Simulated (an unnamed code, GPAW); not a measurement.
# Polarisability and absorbance of two-dimensional BiS (model structure)

A sheet has no bulk dielectric constant, so the results for BiS (model structure) are given per area. The cell was made here by substitution or stacking, whether or not such a phase is known. The cell is first relaxed with the unnamed code.

Main program and level: GPAW 26.7.0; DFT, PBE, plane-wave PAW (GPAW data sets), scalar-relativistic, RPA, optical limit.

Report form: the programs' logs are mostly left out.

### Step 1. The structure

The cell holds 4 atoms: 2 Bi and 2 S. Its edges and angles: a = 4.041 Å, b = 4.041 Å, c = 30.243 Å, α = 90.0°, β = 90.0°, γ = 87.2°. All Se replaced by S in a single layer of BiSe. Vacuum lies along c. The height across the vacuum is the one that the program set for its solve, not the one typed.

### Step 2. Relaxation

The structure was built or cut out here, so it is relaxed before any spectrum is computed.

This step: DFT, PBE, plane-wave PAW, default files, scalar-relativistic, relaxation (unnamed code).

Contents of input.yaml:

```yaml
crystal:
  lattice:
    - [4.04101305, 0.0, 0.0]
    - [0.20037739, 4.03604204, 0.0]
    - [0.0, 0.0, 19.3923721]
  atoms:
    - { symbol: Bi, position: [0.0, 0.0, 0.58306069] }
    - { symbol: Bi, position: [0.44455791, 0.44455791, 0.41693931] }
    - { symbol: S, position: [0.96915538, 0.96915538, 0.44557899] }
    - { symbol: S, position: [0.47540253, 0.47540253, 0.55442101] }
  periodic: [true, true, false]
kpoints:
  mp_grid: { grid: [6, 6, 1] }
scf:
  occupations: { method: fermi_dirac, width: 0.05 }
hamiltonian:
  xc: pbe
output:
  forces: true
  stress: true
relax:
  f_tol: 0.02
  max_steps: 50
  cell: {}
```

Started as:

```bash
$ dft run input.yaml --threads 1 --pin off --max-ram 4096MiB --backend cpu --events-out ev --progress --plain --runs-dir out
```

Elapsed: 67 s, on 1 thread of Arm Neoverse V2, shared host; peak memory 0.62 GiB.

With the open boundary the program solves in a cell lengthened to 30.2 Å along the normal; volumes below are of that cell.

Relaxation path:

| step | energy less that of the first step (eV) | largest force component (eV/Å) | volume (Å³) |
| --- | --- | --- | --- |
| 1 | 0.0000 | 0.7321 | 493.25 |
| 2 | -0.1630 | 0.1239 | 504.02 |
| 3 | -0.1927 | 0.0864 | 495.43 |
| 4 | -0.2045 | 0.0444 | 485.34 |
| 5 | -0.2059 | 0.0183 | 488.08 |
| 6 | -0.2077 | 0.0127 | 488.55 |
| 7 | -0.2081 | 0.0074 | 489.99 |
| 8* | -0.2079 | 0.0073 | 489.99 |

Relaxation steps marked * repeat the geometry before them on a plane-wave basis chosen anew for their cell, so energy and pressure can jump there.

Forces are held to the 4 operations that the run works with; a distortion that breaks them can't arise in this run.

| cell as run | before | after | change |
| --- | --- | --- | --- |
| a (Å) | 4.041 | 4.025 | -0.4 % |
| b (Å) | 4.041 | 4.025 | -0.4 % |
| γ (°) | 87.16 | 89.33 | +2.5 % |

The atoms that moved most (Å, along periodic axes as changes of fractional coordinates times the final cell, across vacuum about the mean position):

| atom | dx | dy | dz | length |
| --- | --- | --- | --- | --- |
| S3 | 0.091 | 0.087 | -0.190 | 0.228 |
| S4 | -0.091 | -0.087 | 0.190 | 0.228 |
| Bi1 | -0.053 | -0.050 | 0.078 | 0.107 |
| Bi2 | 0.053 | 0.050 | -0.078 | 0.107 |

The relaxed structure:

```cif
data_structure
_symmetry_space_group_name_H-M 'P 1'
_symmetry_Int_Tables_number 1
_cell_length_a 4.0253
_cell_length_b 4.0253
_cell_length_c 30.2430
_cell_angle_alpha 90.000
_cell_angle_beta 90.000
_cell_angle_gamma 89.328
_cell_volume 489.99
loop_
_atom_site_label
_atom_site_type_symbol
_atom_site_fract_x
_atom_site_fract_y
_atom_site_fract_z
_atom_site_occupancy
Bi1 Bi 0.98725 0.98725 0.37644 1
Bi2 Bi 0.45731 0.45731 0.26478 1
S3 S 0.99108 0.99108 0.27944 1
S4 S 0.45348 0.45348 0.36178 1
```

The relaxation ends with a largest force component of 0.0073 eV/Å.

### Step 3. Ground state

The self-consistent density comes first; it also tells whether there is a gap, which decides the occupations and the need for a Drude term.

This step: DFT, PBE, plane-wave PAW (GPAW data sets), scalar-relativistic, ground state (GPAW 26.7.0).

The cell differs from the one that the last finished run ended in (c 30.243 → 19.392 Å).

Contents of gs.py:

```python
from ase import Atoms
from ase.dft.bandgap import bandgap
from gpaw import GPAW, PW, FermiDirac

atoms = Atoms(['Bi', 'Bi', 'S', 'S'],
              cell=[[4.02455485, -0.07623950, 0.00000000],
                    [0.12341558, 4.02338450, 0.00000000],
                    [0.00000000, 0.00000000, 19.39237210]],
              scaled_positions=[[0.98725036, 0.98725036, 0.58707173],
                                [0.45730755, 0.45730755, 0.41292827],
                                [0.99108000, 0.99108000, 0.43578950],
                                [0.45347791, 0.45347791, 0.56421050]],
              pbc=[True, True, False])
atoms.calc = GPAW(mode=PW(400), xc='PBE', kpts={'size': (6, 6, 1), 'gamma': True},
                  occupations=FermiDirac(0.05), maxiter=150, txt='gs.txt')
print('energy (eV)', atoms.get_potential_energy())
print('Fermi level (eV)', atoms.calc.get_fermi_level())
print('valence electrons', atoms.calc.get_number_of_electrons())
print('gap (eV)', bandgap(atoms.calc, output=None)[0])
print('direct gap (eV)', bandgap(atoms.calc, direct=True, output=None)[0])
atoms.calc.write('gs.gpw')
```

Started as:

```bash
$ OMP_NUM_THREADS=1 python gs.py
```

Numbers from this step:

```
energy       : -17.50 eV
Fermi energy : -0.3582 eV
electrons    : 42
```

There are states at the Fermi level within the smearing, so the occupations stay smeared and the carriers get a Drude term.

### Step 4. Bands for the response

The response needs many more empty bands than the density does.

This step: DFT, PBE, plane-wave PAW (GPAW data sets), scalar-relativistic, bands at fixed density (GPAW 26.7.0).

Contents of nscf.py:

```python
from ase.dft.bandgap import bandgap
from gpaw import GPAW, FermiDirac

calc = GPAW('gs.gpw').fixed_density(kpts={'size': (17, 17, 1), 'gamma': True}, nbands=47, convergence={'bands': 41},
                                    occupations=FermiDirac(0.05), txt='nscf.txt')
print('gap (eV)', bandgap(calc, output=None)[0])
print('direct gap (eV)', bandgap(calc, direct=True, output=None)[0])
calc.write('full.gpw', mode='all')
```

Started as:

```bash
$ OMP_NUM_THREADS=1 python nscf.py
```

### Step 5. Dielectric function, RPA

Transitions between filled and empty bands, summed over the zone, give the optical response, so mesh, band count and broadening shape it.

The induced potential is part of this response.

This step: DFT, PBE, plane-wave PAW (GPAW data sets), scalar-relativistic, RPA, optical limit (GPAW 26.7.0).

Contents of df.py:

```python
from gpaw.response.df import DielectricFunction

df = DielectricFunction('full.gpw', frequencies={'type': 'nonlinear', 'domega0': 0.03, 'omega2': 8},
                        ecut=50,
                        eta=0.2,
                        nbands=41,
                        truncation='2D',
                        rate=0.03,
                        txt='df.txt')
for direction in ['x', 'y', 'z']:
    df.get_polarizability(xc='RPA', direction=direction, filename=f'df_{direction}.csv')
```

Started as:

```bash
$ OMP_NUM_THREADS=1 python df.py
```

This step gave:

* strongest absorbance peak: 3.078 eV
* peak absorbance: 16.03 %

Table of absorbance of the free sheet, E ∥ x or y by photon energy; read off at these points:

| photon energy (eV) | absorbance of the free sheet, E ∥ x or y (%) |
| --- | --- |
| 0.40 | 6.65 |
| 0.60 | 8.48 |
| 0.80 | 10.1 |
| 1.00 | 11.3 |
| 1.20 | 10.0 |
| 1.40 | 8.28 |
| 1.60 | 7.17 |
| 1.80 | 6.01 |
| 2.00 | 5.78 |
| 2.20 | 7.41 |
| 2.40 | 10.3 |
| 2.60 | 12.9 |
| 2.80 | 14.2 |
| 3.00 | 15.8 |
| 3.10 | 16.0 |
| 3.20 | 15.7 |
| 3.40 | 14.5 |
| 3.60 | 13.4 |
| 3.80 | 12.1 |
| 4.00 | 11.0 |
| 4.20 | 10.1 |
| 4.40 | 9.18 |
| 4.60 | 8.06 |
| 4.80 | 7.34 |
| 5.00 | 7.46 |
| 5.20 | 7.47 |
| 5.40 | 6.92 |
| 5.60 | 6.92 |
| 5.80 | 7.66 |
| 6.00 | 8.25 |
| 6.20 | 7.73 |
| 6.40 | 7.04 |
| 6.60 | 6.62 |
| 6.80 | 6.24 |
| 7.00 | 5.79 |

Im polarisability per area against photon energy; read off at these points:

| photon energy (eV) | E ∥ x or y (Å) | E ∥ z (Å) |
| --- | --- | --- |
| 0.40 | 28.0 | 0.00198 |
| 0.60 | 24.3 | 0.00330 |
| 0.80 | 22.1 | 0.00426 |
| 1.00 | 20.1 | 0.00570 |
| 1.20 | 14.6 | 0.00754 |
| 1.40 | 10.2 | 0.00953 |
| 1.60 | 7.59 | 0.0127 |
| 1.80 | 5.59 | 0.0176 |
| 2.00 | 4.82 | 0.0227 |
| 2.20 | 5.72 | 0.0301 |
| 2.40 | 7.58 | 0.0405 |
| 2.60 | 9.01 | 0.0592 |
| 2.80 | 9.38 | 0.0911 |
| 3.00 | 9.94 | 0.118 |
| 3.10 | 9.75 | 0.122 |
| 3.20 | 9.22 | 0.115 |
| 3.40 | 7.87 | 0.0844 |
| 3.60 | 6.79 | 0.0624 |
| 3.80 | 5.75 | 0.0523 |
| 4.00 | 4.86 | 0.0535 |
| 4.20 | 4.21 | 0.0636 |
| 4.40 | 3.63 | 0.0929 |
| 4.60 | 3.00 | 0.147 |
| 4.80 | 2.60 | 0.171 |
| 5.00 | 2.54 | 0.150 |
| 5.20 | 2.44 | 0.170 |
| 5.40 | 2.17 | 0.158 |
| 5.60 | 2.09 | 0.157 |
| 5.80 | 2.25 | 0.178 |
| 6.00 | 2.36 | 0.181 |
| 6.20 | 2.13 | 0.188 |
| 6.40 | 1.86 | 0.199 |
| 6.60 | 1.69 | 0.207 |
| 6.80 | 1.54 | 0.228 |
| 7.00 | 1.38 | 0.284 |

The Re polarisability per area by photon energy:

| photon energy (eV) | E ∥ x or y (Å) | E ∥ z (Å) |
| --- | --- | --- |
| 0.4 | -31.1 | 0.515 |
| 0.6 | -9.02 | 0.516 |
| 0.8 | -4.57 | 0.518 |
| 1.0 | -5.62 | 0.521 |
| 1.2 | -7.47 | 0.525 |
| 1.4 | -5.53 | 0.529 |
| 1.6 | -4.07 | 0.535 |
| 1.8 | -1.99 | 0.541 |
| 2.0 | 0.404 | 0.548 |
| 2.2 | 2.52 | 0.556 |
| 2.4 | 3.06 | 0.566 |
| 2.6 | 2.05 | 0.576 |
| 2.8 | 1.05 | 0.575 |
| 3.0 | -0.426 | 0.550 |
| 3.2 | -2.27 | 0.510 |
| 3.4 | -3.16 | 0.497 |
| 3.6 | -3.57 | 0.507 |
| 3.8 | -3.72 | 0.529 |
| 4.0 | -3.63 | 0.552 |
| 4.2 | -3.44 | 0.578 |
| 4.4 | -3.33 | 0.605 |
| 4.6 | -3.06 | 0.608 |
| 4.8 | -2.59 | 0.556 |
| 5.0 | -2.24 | 0.552 |
| 5.2 | -2.17 | 0.551 |
| 5.4 | -2.00 | 0.533 |
| 5.6 | -1.68 | 0.552 |
| 5.8 | -1.51 | 0.551 |
| 6.0 | -1.69 | 0.545 |
| 6.2 | -1.88 | 0.548 |
| 6.4 | -1.84 | 0.550 |
| 6.6 | -1.76 | 0.552 |
| 6.8 | -1.69 | 0.567 |
| 7.0 | -1.59 | 0.563 |

The Im polarisability per area (E ∥ x or y) has a distinct peak at 3.02 eV.

### Step 6. What came out

```yaml
strongest_absorbance_peak: 3.08 eV
peak_absorbance: 16.0 %
```

What this shows: At this level (PBE, RPA) the BiS sheet is metallic or nearly so and absorbs 8.1 % of green light at normal incidence. In the base run the highest peak of the absorbance, the carriers’ rise at the lowest energies apart, is 16.0 % of normally incident light, at 3.08 eV (E ∥ x, up to 7 eV). The carriers' damping of 0.03 eV is typed, not computed; it shapes the response at the lowest energies. Spin-orbit coupling is left out although heavy atoms are present. The sum runs over mesh points, so small or evenly spaced maxima can still be ripples of the mesh. The curves end at 7 eV, about where the summed bands run out. GPAW gives the polarisability directly, with the Coulomb interaction cut off across the sheet. GPAW's carrier term has the form −ωp²/(ω + i·rate)², which damps like twice the rate and fails at low energy, so the curves leave the lowest energies out.

[Machine, clock and banner lines and Python warnings are left out of the logs.]

[Logs are printed without paths, hosts, clocks, repeated set-up lines and the standing remarks that a program may print on its own settings, such as how far it seeks lower states.]

[Hosts, paths, dates, database ids (printed as entryN), source tags and the programs' standing remarks are cut or masked in the printed files.]
